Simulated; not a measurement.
**Sr_i (6-fold void) (0) in a 56-atom cell of SrAl2S4 (Cccm)**

How does the lattice of SrAl2S4 (Cccm) respond to Sr_i (6-fold void) at charge 0, and which states lie at the filling edge? The model is a cell of 56 host atoms with 1 Sr put in.

Method: plane-wave PAW DFT, PBEsol; relaxation and single points of a defect supercell.

### 1. Set-up

The cell holds 57 atoms: 9 Sr, 16 Al and 32 S. Its edges and angles: a = 14.695 Å, b = 11.978 Å, c = 11.937 Å, α = 75.8°, β = 52.2°, γ = 52.0°. It derives from SrAl2S4 (space group Cccm). Nearest the centre at fractional (0.111, 0.111, 0.889): Sr57 at 0.00 Å, S30 at 2.94 Å, S27 at 2.94 Å, Sr3 at 2.97 Å, Sr2 at 2.97 Å, S46 at 3.04 Å, S45 at 3.04 Å, S44 at 3.21 Å.

Known beforehand: the electronic dielectric constant, (5.15, 4.65, 4.64), and the static one, (9.32, 8.46, 7.92), from a response run on this crystal (DFPT, PBEsol) at that run's own cell.

The cell's shortest repeat is 11.8 Å.

Spin is on, and the cell's moment is fixed at 2 μB.

### 2. Relaxation, PBEsol

Each atom starts 0.05 Å or so off its site in a random direction: a symmetric start keeps its symmetry, and would miss off-centre moves and Jahn–Teller distortions. Forces are taken at one point at (¼, ¼, ¼). The moment is locked at 2 μB to get this spin state; other moments, where tried, are runs of their own.

File q0_M2.relax/input.yaml:

```yaml
crystal:
  lattice:
    - [0.0, 10.36681709, 10.41477452]
    - [5.91708563, 0.0, 10.41477452]
    - [5.91708563, 10.36681709, 0.0]
  atoms:
    - { symbol: Sr, position: [0.375, 0.875, 0.125] }
    - { symbol: Sr, position: [0.375, 0.875, 0.625] }
    - { symbol: Sr, position: [0.875, 0.375, 0.125] }
    - { symbol: Sr, position: [0.875, 0.375, 0.625] }
    - { symbol: Sr, position: [0.125, 0.625, 0.375] }
    - { symbol: Sr, position: [0.125, 0.625, 0.875] }
    - { symbol: Sr, position: [0.625, 0.125, 0.375] }
    - { symbol: Sr, position: [0.625, 0.125, 0.875] }
    - { symbol: Al, position: [0.11860939, 0.88139061, 0.11981368] }
    - { symbol: Al, position: [0.11860939, 0.88139061, 0.61981368] }
    - { symbol: Al, position: [0.61860939, 0.38139061, 0.11981368] }
    - { symbol: Al, position: [0.61860939, 0.38139061, 0.61981368] }
    - { symbol: Al, position: [0.38139061, 0.61860939, 0.38018632] }
    - { symbol: Al, position: [0.38139061, 0.61860939, 0.88018632] }
    - { symbol: Al, position: [0.88139061, 0.11860939, 0.38018632] }
    - { symbol: Al, position: [0.88139061, 0.11860939, 0.88018632] }
    - { symbol: Al, position: [0.36981368, 0.13018632, 0.36860939] }
    - { symbol: Al, position: [0.36981368, 0.13018632, 0.86860939] }
    - { symbol: Al, position: [0.86981368, 0.63018632, 0.36860939] }
    - { symbol: Al, position: [0.86981368, 0.63018632, 0.86860939] }
    - { symbol: Al, position: [0.13018632, 0.36981368, 0.13139061] }
    - { symbol: Al, position: [0.13018632, 0.36981368, 0.63139061] }
    - { symbol: Al, position: [0.63018632, 0.86981368, 0.13139061] }
    - { symbol: Al, position: [0.63018632, 0.86981368, 0.63139061] }
    - { symbol: S, position: [0.32363615, 0.67636385, 0.09106717] }
    - { symbol: S, position: [0.32363615, 0.67636385, 0.59106717] }
    - { symbol: S, position: [0.82363615, 0.17636385, 0.09106717] }
    - { symbol: S, position: [0.82363615, 0.17636385, 0.59106717] }
    - { symbol: S, position: [0.17636385, 0.82363615, 0.40893283] }
    - { symbol: S, position: [0.17636385, 0.82363615, 0.90893283] }
    - { symbol: S, position: [0.67636385, 0.32363615, 0.40893283] }
    - { symbol: S, position: [0.67636385, 0.32363615, 0.90893283] }
    - { symbol: S, position: [0.34106717, 0.15893283, 0.07363615] }
    - { symbol: S, position: [0.34106717, 0.15893283, 0.57363615] }
    - { symbol: S, position: [0.84106717, 0.65893283, 0.07363615] }
    - { symbol: S, position: [0.84106717, 0.65893283, 0.57363615] }
    - { symbol: S, position: [0.15893283, 0.34106717, 0.42636385] }
    - { symbol: S, position: [0.15893283, 0.34106717, 0.92636385] }
    - { symbol: S, position: [0.65893283, 0.84106717, 0.42636385] }
    - { symbol: S, position: [0.65893283, 0.84106717, 0.92636385] }
    - { symbol: S, position: [0.41743096, 0.91743096, 0.33256904] }
    - { symbol: S, position: [0.41743096, 0.91743096, 0.83256904] }
    - { symbol: S, position: [0.91743096, 0.41743096, 0.33256904] }
    - { symbol: S, position: [0.91743096, 0.41743096, 0.83256904] }
    - { symbol: S, position: [0.08256904, 0.08256904, 0.16743096] }
    - { symbol: S, position: [0.08256904, 0.08256904, 0.66743096] }
    - { symbol: S, position: [0.58256904, 0.58256904, 0.16743096] }
    - { symbol: S, position: [0.58256904, 0.58256904, 0.66743096] }
    - { symbol: S, position: [0.08256904, 0.58256904, 0.16743096] }
    - { symbol: S, position: [0.08256904, 0.58256904, 0.66743096] }
    - { symbol: S, position: [0.58256904, 0.08256904, 0.16743096] }
    - { symbol: S, position: [0.58256904, 0.08256904, 0.66743096] }
    - { symbol: S, position: [0.41743096, 0.41743096, 0.33256904] }
    - { symbol: S, position: [0.41743096, 0.41743096, 0.83256904] }
    - { symbol: S, position: [0.91743096, 0.91743096, 0.33256904] }
    - { symbol: S, position: [0.91743096, 0.91743096, 0.83256904] }
    - { symbol: Sr, position: [0.110877, 0.110877, 0.889123] }
  host:
    repeats: [1, 1, 1]
    atoms:
      - { symbol: Sr, position: [0.375, 0.875, 0.125] }
      - { symbol: Sr, position: [0.375, 0.875, 0.625] }
      # ... 54 more atoms of the perfect host
basis:
  ecutwfc: 420
  xc_grid: 2
hamiltonian:
  xc: pbesol
kpoints:
  mp_grid: { grid: [1, 1, 1], shift: [0.25, 0.25, 0.25] }
magnetization:
  spin_polarized: true
  initial_magnetization: 2
  spin_locking: { lock_magnetization: hard }
scf:
  occupations: { method: fixed }
  max_iter: 60
output:
  forces: true
  charged_corrections:
    epsilon: [5.15, 4.65, 4.64]
    static_epsilon: [9.32, 8.46, 7.92]
    defect_position: [0.110877, 0.110877, 0.889123]
relax:
  f_tol: 0.02
  max_steps: 80
  random_displacement: { amplitude: 0.05, seed: 4942 }
checkpoint:
  write: "../q0_M2.relax.run"
  compress: false
  write_wavefunctions: true
  write_every: 100000
```

Command:

```console
$ dft run input.yaml --threads 4 --pin off --max-ram 7536MiB --backend cpu --events-out ev --progress --plain --runs-dir out
```

Numbers of over 12 decimals in the logs are rounded to 6 here.

Output:

```text
[... repeated set-up lines and file paths are left out, and long positions are rounded to six places ...]
Engine: dft, aarch64-unknown-linux-gnu
Pseudopotentials: kind: paw
Pseudopotential: Sr, paw, valence charge 10, recommended cutoff 420 eV (normal), Sr.paw
Pseudopotential: Al, paw, valence charge 3, recommended cutoff 420 eV (normal), Al.paw
Pseudopotential: S, paw, valence charge 6, recommended cutoff 420 eV (normal), S.paw
Functional definition: PBEsol
  exchange = pbesol_x
  correlation = pbesol_c
Crystal: 57 atoms, lattice volume = 1277.713 Å³
Basis set: ecut = 420 eV, 24919 PW (Γ), exchange–correlation on 200×162×160 points (8 copies of the dense FFT grid, shifted against one another)
Bands: 223, of which v1, the nominal top of the filled ones, is band 165 counted from 1 (164 counted from 0)
Symmetry: 1 space group operations
k-points: 1
Non-local potential: Sr, projectors of the file, l = 0: 3, l = 1: 2, l = 2: 2
Non-local potential: Al, projectors of the file, l = 0: 2, l = 1: 2, l = 2: 1
Non-local potential: S, projectors of the file, l = 0: 2, l = 1: 2, l = 2: 2
PAW form: soft (Blöchl's): semilocal exchange-correlation on the pseudo side does not see the compensation charge
PAW frozen core: Sr, regenerated for the run's functional, and the local potential with it (the file was generated under x = pbe(κ = 0.804, μ = 0.219515), c = pbe(β = 0.066725))
PAW frozen core: Al, regenerated for the run's functional, and the local potential with it (the file was generated under x = pbe(κ = 0.804, μ = 0.219515), c = pbe(β = 0.066725))
PAW frozen core: S, regenerated for the run's functional, and the local potential with it (the file was generated under x = pbe(κ = 0.804, μ = 0.219515), c = pbe(β = 0.066725))
PAW one-centre angular grid: Sr, 110 points (default); XC on 64 Gauss nodes
PAW one-centre angular grid: Al, 110 points (default); XC on 64 Gauss nodes
PAW one-centre angular grid: S, 110 points (default); XC on 64 Gauss nodes
Initial density: superposition of atomic densities (chi_scale 0.1, normalization cell, long waves kept (reshape's long-wave potential 0.24 eV rms))
Starting moments: Σ|m| = 2 μB on 57 of 57 sites
Initial wavefunctions: pseudopotential atomic-orbital guess
Functional: x = pbesol(κ = 0.804, μ = 0.123457), c = pbesol(β = 0.046)
SCF iter   1: F=—  HF=-68236.488967 eV  |F-HF|=—  |Δ(HF+E_count)|=         —  Δρ=2.21e-2 (↑2.21e-2 ↓1.93e-2)  dr2=6.63e1  dr2_m=2.07e-1  M=2.000 μB ∫|m|=2.014 μB  β_m=0.30  ethr=3.10e-3  ⟨swp⟩=9.0  Hψ=1978  notcnv=0  defer=108
preconditioner: auto → Resta (q_TF=auto, 2.177 Å⁻¹)  ε∞=4.1  [insulator: Δε(μ)=0.176 eV  Ē_g=9.524 eV  n_scr=192 (ndim 8)  ℏωp=16.7 eV  f_vac=0.000  ε∞_Penn≈4.1]
spin=Collinear: Resta preconditioning applied to the charge; magnetization (m = ρ↑ − ρ↓) channel mixes plain (no charge-response kernel on spin).
SCF iter   2: F=—  HF=-68225.840620 eV  |F-HF|=—  |Δ(HF+E_count)|=    1.06e1  Δρ=1.47e-2 (↑1.47e-2 ↓1.34e-2)  dr2=2.38e1  dr2_m=9.54e-2  M=2.000 μB ∫|m|=2.015 μB  β_m=0.53  ethr=3.10e-3  ⟨swp⟩=5.5  Hψ=837  notcnv=0  defer=106
SCF iter   3: F=—  HF=-68218.796499 eV  |F-HF|=—  |Δ(HF+E_count)|=    7.04e0  Δρ=4.25e-3 (↑4.25e-3 ↓4.20e-3)  dr2=1.31e0  dr2_m=1.59e-2  M=2.000 μB ∫|m|=2.059 μB  β_m=0.68  ethr=3.10e-3  ⟨swp⟩=5.5  Hψ=834  notcnv=0  defer=107
SCF iter   4: F=—  HF=-68218.553878 eV  |F-HF|=—  |Δ(HF+E_count)|=   2.43e-1  Δρ=1.27e-3 (↑1.27e-3 ↓1.18e-3)  dr2=9.14e-2  dr2_m=1.23e-3  M=2.000 μB ∫|m|=2.094 μB  β_m=0.75  ethr=3.97e-4  ⟨swp⟩=4.5  Hψ=1091  notcnv=0  defer=112
SCF iter   5: F=—  HF=-68218.567738 eV  |F-HF|=—  |Δ(HF+E_count)|=   1.39e-2  Δρ=3.45e-4 (↑3.41e-4 ↓3.45e-4)  dr2=1.18e-2  dr2_m=7.35e-5  M=2.000 μB ∫|m|=2.110 μB  β_m=0.84  ethr=2.77e-5  ⟨swp⟩=5.0  Hψ=669  notcnv=0  defer=112
SCF iter   6: F=—  HF=-68218.575743 eV  |F-HF|=—  |Δ(HF+E_count)|=   8.01e-3  Δρ=1.74e-4 (↑1.74e-4 ↓1.27e-4)  dr2=3.44e-3  dr2_m=6.06e-5  M=2.000 μB ∫|m|=2.118 μB  β_m=0.92  ethr=3.57e-6  ⟨swp⟩=4.0  Hψ=532  notcnv=0  defer=112
SCF iter   7: F=—  HF=-68218.579688 eV  |F-HF|=—  |Δ(HF+E_count)|=   3.94e-3  Δρ=5.78e-5 (↑5.78e-5 ↓5.12e-5)  dr2=4.15e-4  dr2_m=3.11e-6  M=2.000 μB ∫|m|=2.119 μB  β_m=0.96  ethr=1.04e-6  ⟨swp⟩=3.0  Hψ=708  notcnv=0  defer=112
SCF iter   8: F=—  HF=-68218.580210 eV  |F-HF|=—  |Δ(HF+E_count)|=   5.22e-4  Δρ=2.56e-5 (↑2.56e-5 ↓2.13e-5)  dr2=4.67e-5  dr2_m=1.72e-6  M=2.000 μB ∫|m|=2.119 μB  β_m=0.98  ethr=1.26e-7  ⟨swp⟩=3.0  Hψ=636  notcnv=0  defer=112
SCF iter   9: F=—  HF=-68218.580275 eV  |F-HF|=—  |Δ(HF+E_count)|=   6.56e-5  Δρ=8.83e-6 (↑8.83e-6 ↓7.52e-6)  dr2=7.37e-6  dr2_m=7.09e-8  M=2.000 μB ∫|m|=2.119 μB  β_m=0.96  ethr=3.03e-9  ⟨swp⟩=6.0  Hψ=1432  notcnv=0
SCF iter  10: F=-68218.580280 eV  HF=-68218.580281 eV  |F-HF|=2.93e-7  |Δ(HF+E_count)|=   5.39e-6  Δρ=3.87e-6 (↑3.87e-6 ↓2.39e-6)  dr2=1.44e-6  dr2_m=3.05e-8  M=2.000 μB ∫|m|=2.119 μB  ethr=2.23e-9  ⟨swp⟩=4.5  Hψ=1143  notcnv=0
SCF 1 converged in 10 iterations: F = -68218.580280 eV  dr2 = 1.44e-6
  greatest PAW one-centre occupation: 0.987 electrons in one spin orbital (limit 2), on the Sr atom at site 56 (counted from 0), in its partial waves of l = 0
relax step   1: F+E_penalty+E_count = -68218.58028038 eV  Δ(F+E_penalty+E_count) = +0.000e0 eV  max|allowed force component| = 2.552e0 eV/Å  Δτ_max = 0.0000 Å  (10 SCF iters, dr2 threshold 1.00e-5 eV, accepted)
[... the SCF cycles and remarks between the steps are left out from here to the last step ...]
relax step   2: F+E_penalty+E_count = -68219.83215533 eV  Δ(F+E_penalty+E_count) = -1.252e0 eV  max|allowed force component| = 1.327e0 eV/Å  Δτ_max = 0.1980 Å  (6 SCF iters, dr2 threshold 1.00e-4 eV, accepted)
relax step   3: F+E_penalty+E_count = -68220.55928164 eV  Δ(F+E_penalty+E_count) = -7.271e-1 eV  max|allowed force component| = 5.135e-1 eV/Å  Δτ_max = 0.1999 Å  (7 SCF iters, dr2 threshold 1.00e-4 eV, accepted)
relax step   4: F+E_penalty+E_count = -68220.77000882 eV  Δ(F+E_penalty+E_count) = -2.107e-1 eV  max|allowed force component| = 3.097e-1 eV/Å  Δτ_max = 0.1342 Å  (6 SCF iters, dr2 threshold 3.95e-5 eV, accepted)
relax step   5: F+E_penalty+E_count = -68220.80767035 eV  Δ(F+E_penalty+E_count) = -3.766e-2 eV  max|allowed force component| = 6.302e-2 eV/Å  Δτ_max = 0.1575 Å  (6 SCF iters, dr2 threshold 1.44e-5 eV, accepted)
relax step   6: F+E_penalty+E_count = -68220.80968588 eV  Δ(F+E_penalty+E_count) = -2.016e-3 eV  max|allowed force component| = 3.435e-2 eV/Å  Δτ_max = 0.0214 Å  (8 SCF iters, accepted)
SCF iter   1: F=—  HF=-68220.810807 eV  |F-HF|=—  |Δ(HF+E_count)|=         —  Δρ=1.74e-4 (↑1.72e-4 ↓1.74e-4)  dr2=1.47e-3  dr2_m=2.22e-6  M=2.000 μB ∫|m|=2.123 μB  β_m=0.30  ethr=1.04e-5  ⟨swp⟩=6.0  Hψ=819  notcnv=0  defer=112
SCF iter   2: F=—  HF=-68220.810667 eV  |F-HF|=—  |Δ(HF+E_count)|=   1.41e-4  Δρ=1.27e-4 (↑1.26e-4 ↓1.27e-4)  dr2=7.68e-4  dr2_m=1.19e-6  M=2.000 μB ∫|m|=2.123 μB  β_m=0.65  ethr=4.44e-7  ⟨swp⟩=1.5  Hψ=463  notcnv=0  defer=112
SCF iter   3: F=—  HF=-68220.810516 eV  |F-HF|=—  |Δ(HF+E_count)|=   1.51e-4  Δρ=1.78e-5 (↑1.78e-5 ↓1.73e-5)  dr2=1.42e-5  dr2_m=4.14e-8  M=2.000 μB ∫|m|=2.123 μB  β_m=0.71  ethr=2.33e-7  ⟨swp⟩=2.0  Hψ=648  notcnv=0  defer=111
SCF iter   4: F=—  HF=-68220.811625 eV  |F-HF|=—  |Δ(HF+E_count)|=   1.11e-3  Δρ=6.00e-6 (↑6.00e-6 ↓5.89e-6)  dr2=2.05e-6  dr2_m=8.82e-9  M=2.000 μB ∫|m|=2.123 μB  β_m=0.84  ethr=4.31e-9  ⟨swp⟩=2.5  Hψ=670  notcnv=0  defer=102
SCF iter   5: F=—  HF=-68220.811625 eV  |F-HF|=—  |Δ(HF+E_count)|=   3.64e-7  Δρ=1.39e-6 (↑1.35e-6 ↓1.39e-6)  dr2=1.84e-7  dr2_m=5.94e-10  M=2.000 μB ∫|m|=2.123 μB  β_m=0.90  ethr=6.23e-10  ⟨swp⟩=2.0  Hψ=656  notcnv=0  defer=102
SCF iter   6: F=-68220.811625 eV  HF=-68220.811625 eV  |F-HF|=1.41e-8  |Δ(HF+E_count)|=   3.77e-8  Δρ=5.01e-7 (↑5.01e-7 ↓4.80e-7)  dr2=3.90e-8  dr2_m=1.08e-10  M=2.000 μB ∫|m|=2.123 μB  ethr=3.03e-11  ⟨swp⟩=4.5  Hψ=1198  notcnv=0
SCF 7 converged in 6 iterations: F = -68220.811625 eV  dr2 = 3.90e-8
relax step   7: F+E_penalty+E_count = -68220.81162544 eV  Δ(F+E_penalty+E_count) = -1.940e-3 eV  max|allowed force component| = 4.835e-3 eV/Å  Δτ_max = 0.0095 Å  (6 SCF iters, accepted)
NSCF: frozen V_eff on 1 k-points
the band table was solved once a step of the walk had ended and its energy, with any forces and stress, was formed, with the checks that follow a solve (2430 applications of the Hamiltonian). They found nothing against the state; [...]
SCF converged after 6 iterations
Stability checked in part: among states of this total moment the steps that led to this state did not find it unstable. No probe was made; neither looks for a lower state of another moment (fixed_total_moment; see scf.lower_state_search)
Magnetization: 2.0000 μB (166.0000 up, 164.0000 down)
Absolute magnetization: 2.1225 μB (∫|ρ↑−ρ↓|, with the PAW one-centre terms)
Spin contamination: 0.0030 ħ² per cell (⟨S²⟩ above its minimum at these occupations)
Per-site moments (μB) at R_I (Å): [(0.026520, 1.254555), (0.073901, 1.220835), (0.074762, 1.221729), [... 54 left out ...]
Free energy (F): -68220.811625 eV
Harris-Foulkes:  -68220.811625 eV  (|F-HF|=1.41e-8)
Internal energy: -68220.811625 eV  (E = F + TS)
E sigma→0 (E₀):  -68220.811625 eV
Fermi energy:    8.539571 (↑ 8.569842, ↓ 4.590963) eV
--- Per-component energies (eV) ---
  E_band       = -994.386945
  E_kinetic    = 6036.386955
  E_local      = -10709.962676  (includes V_loc(G=0)·N_el)
  E_nonlocal   = 2904.747279
  E_hartree    = 3058.318037
  E_xc         = -5275.988357
  E_vxc        = -4748.651225  (∫ρ·V_xc dr)
  E_paw        = -49771.929804  (= ΣΔE_a)
  E_vpaw       = -593.542404  (= ΣTr[D̂ρ^β])
  E_aug_tail   = -0.000000  (compensation charges beyond the density's cutoff)
  E_ewald      = -14465.880787
  E_core_change = 3.497729  (= ΣΔE_core)
  E_smearing   = -0.000000  (= −TS)
  E_closure    = 0.000000  (closes the sum)
  Σ components = -68220.811625   (vs F -68220.811625, Δ=0.00e0)
--- Forces (eV/Å), atoms counted from 1 ---
  atom   1  Sr    -0.00116248    -0.00215005     0.00113059
  atom   2  Sr    -0.00048589     0.00018061    -0.00093035
  atom   3  Sr     0.00032706    -0.00002284     0.00086366
  [... 12 atoms left out ...]
  atom  16  Al     0.00007886    -0.00063755    -0.00113835
  [... 10 atoms left out ...]
  atom  27  S      0.00067279     0.00155979     0.00021126
  [... 2 atoms left out ...]
  atom  30  S     -0.00284795    -0.00269158     0.00078801
  [... 11 atoms left out ...]
  atom  42  S     -0.00063748     0.00231823    -0.00048635
  [... 1 atom left out ...]
  atom  44  S     -0.00004290    -0.00086500    -0.00063960
  atom  45  S     -0.00134430    -0.00122628     0.00160595
  atom  46  S      0.00132867     0.00140583     0.00154938
  [... 10 atoms left out ...]
  atom  57  Sr    -0.00009480     0.00079483    -0.00023630
  max |Σ_I F_I| component: 1.00e-5 eV/Å
--- Band table (eV) ---
  k-point 0 ↑: bands = ["-28.7362", "-28.7325", "-28.6201", "-28.6034", [... 215 left out ...] "10.9718", "11.0041", "11.0225", "11.0624"]
  k-point 0 ↓: bands = ["-28.7329", "-28.7285", "-28.6029", "-28.5891", [... 215 left out ...] "11.0206", "11.0626", "11.0868", "11.1135"]
--- Relaxed structure (7 steps of the walk, 7 accepted, 0 SCFs on fresh bases) ---
  F+E_penalty+E_count = -68220.81162544 eV   max|allowed force component| = 4.835e-3 eV/Å
  atoms:
    - { symbol: Sr, position: [0.371141, 0.878492, 0.123268] }
    - { symbol: Sr, position: [0.426847, 0.823885, 0.573400] }
    - { symbol: Sr, position: [0.822520, 0.426001, 0.177563] }
    [... 12 atoms left out ...]
    - { symbol: Al, position: [0.877312, 0.118334, 0.882114] }
    [... 10 atoms left out ...]
    - { symbol: S, position: [0.825671, 0.181935, 0.088142] }
    [... 2 atoms left out ...]
    - { symbol: S, position: [0.181861, 0.826243, 0.904970] }
    [... 11 atoms left out ...]
    - { symbol: S, position: [0.416275, 0.920849, 0.828767] }
    [... 1 atom left out ...]
    - { symbol: S, position: [0.921202, 0.415964, 0.834711] }
    - { symbol: S, position: [0.077467, 0.084835, 0.165817] }
    - { symbol: S, position: [0.084129, 0.078166, 0.672148] }
    [... 10 atoms left out ...]
    - { symbol: Sr, position: [0.124838, 0.124824, 0.875518] }
```

Elapsed: 2.9 min, on 4 threads of Arm Neoverse V1, shared host; peak memory 3.2 GiB; 11 min of CPU time.

Step by step:

| step | energy less that of the first step (eV) | largest force component (eV/Å) |
| --- | --- | --- |
| 1 | 0.0000 | 2.5522 |
| 2 | -1.2519 | 1.3273 |
| 3 | -1.9790 | 0.5135 |
| 4 | -2.1897 | 0.3097 |
| 5 | -2.2274 | 0.0630 |
| 6 | -2.2294 | 0.0343 |
| 7 | -2.2313 | 0.0048 |

The atoms that moved most (Å, from the sites as typed, ahead of the random displacement, the mean shift of all atoms taken out):

| atom | dx | dy | dz | length |
| --- | --- | --- | --- | --- |
| Sr3 | 0.611 | -0.003 | -0.018 | 0.611 |
| Sr2 | -0.610 | -0.002 | 0.005 | 0.610 |
| Sr57 | 0.000 | 0.000 | 0.289 | 0.289 |
| S31 | 0.075 | 0.007 | -0.110 | 0.133 |
| S39 | -0.063 | 0.012 | 0.097 | 0.117 |
| S26 | -0.066 | -0.006 | -0.094 | 0.115 |
| S47 | 0.023 | -0.112 | -0.010 | 0.115 |
| S41 | -0.025 | -0.107 | -0.002 | 0.110 |

The largest force component ends at 0.0048 eV/Å, within the tolerance of 0.02 eV/Å. The energy fell by 2.23 eV, counted from the randomly displaced start.

Neighbours of Sr57 at the end:

| atom | distance (Å) |
| --- | --- |
| S45 | 3.060 |
| S46 | 3.069 |
| S44 | 3.073 |
| S42 | 3.077 |
| S30 | 3.109 |
| S38 | 3.113 |
| S34 | 3.113 |
| S27 | 3.116 |

(Continued in part 2 of 2.)

[Logs are printed without paths, hosts, clocks, repeated set-up lines and the standing remarks that a program may print on its own settings, such as how far it seeks lower states.]

[Hosts, paths, dates, database ids (printed as entryN), source tags and the programs' standing remarks are cut or masked in the printed files.]

[A defect's name tells the site on which it was built; relaxed atoms can leave that site.]

[For some hosts the program warned that the k-mesh of the response run may be too coarse for force constants and the static dielectric constant; such warnings are not shown here.]
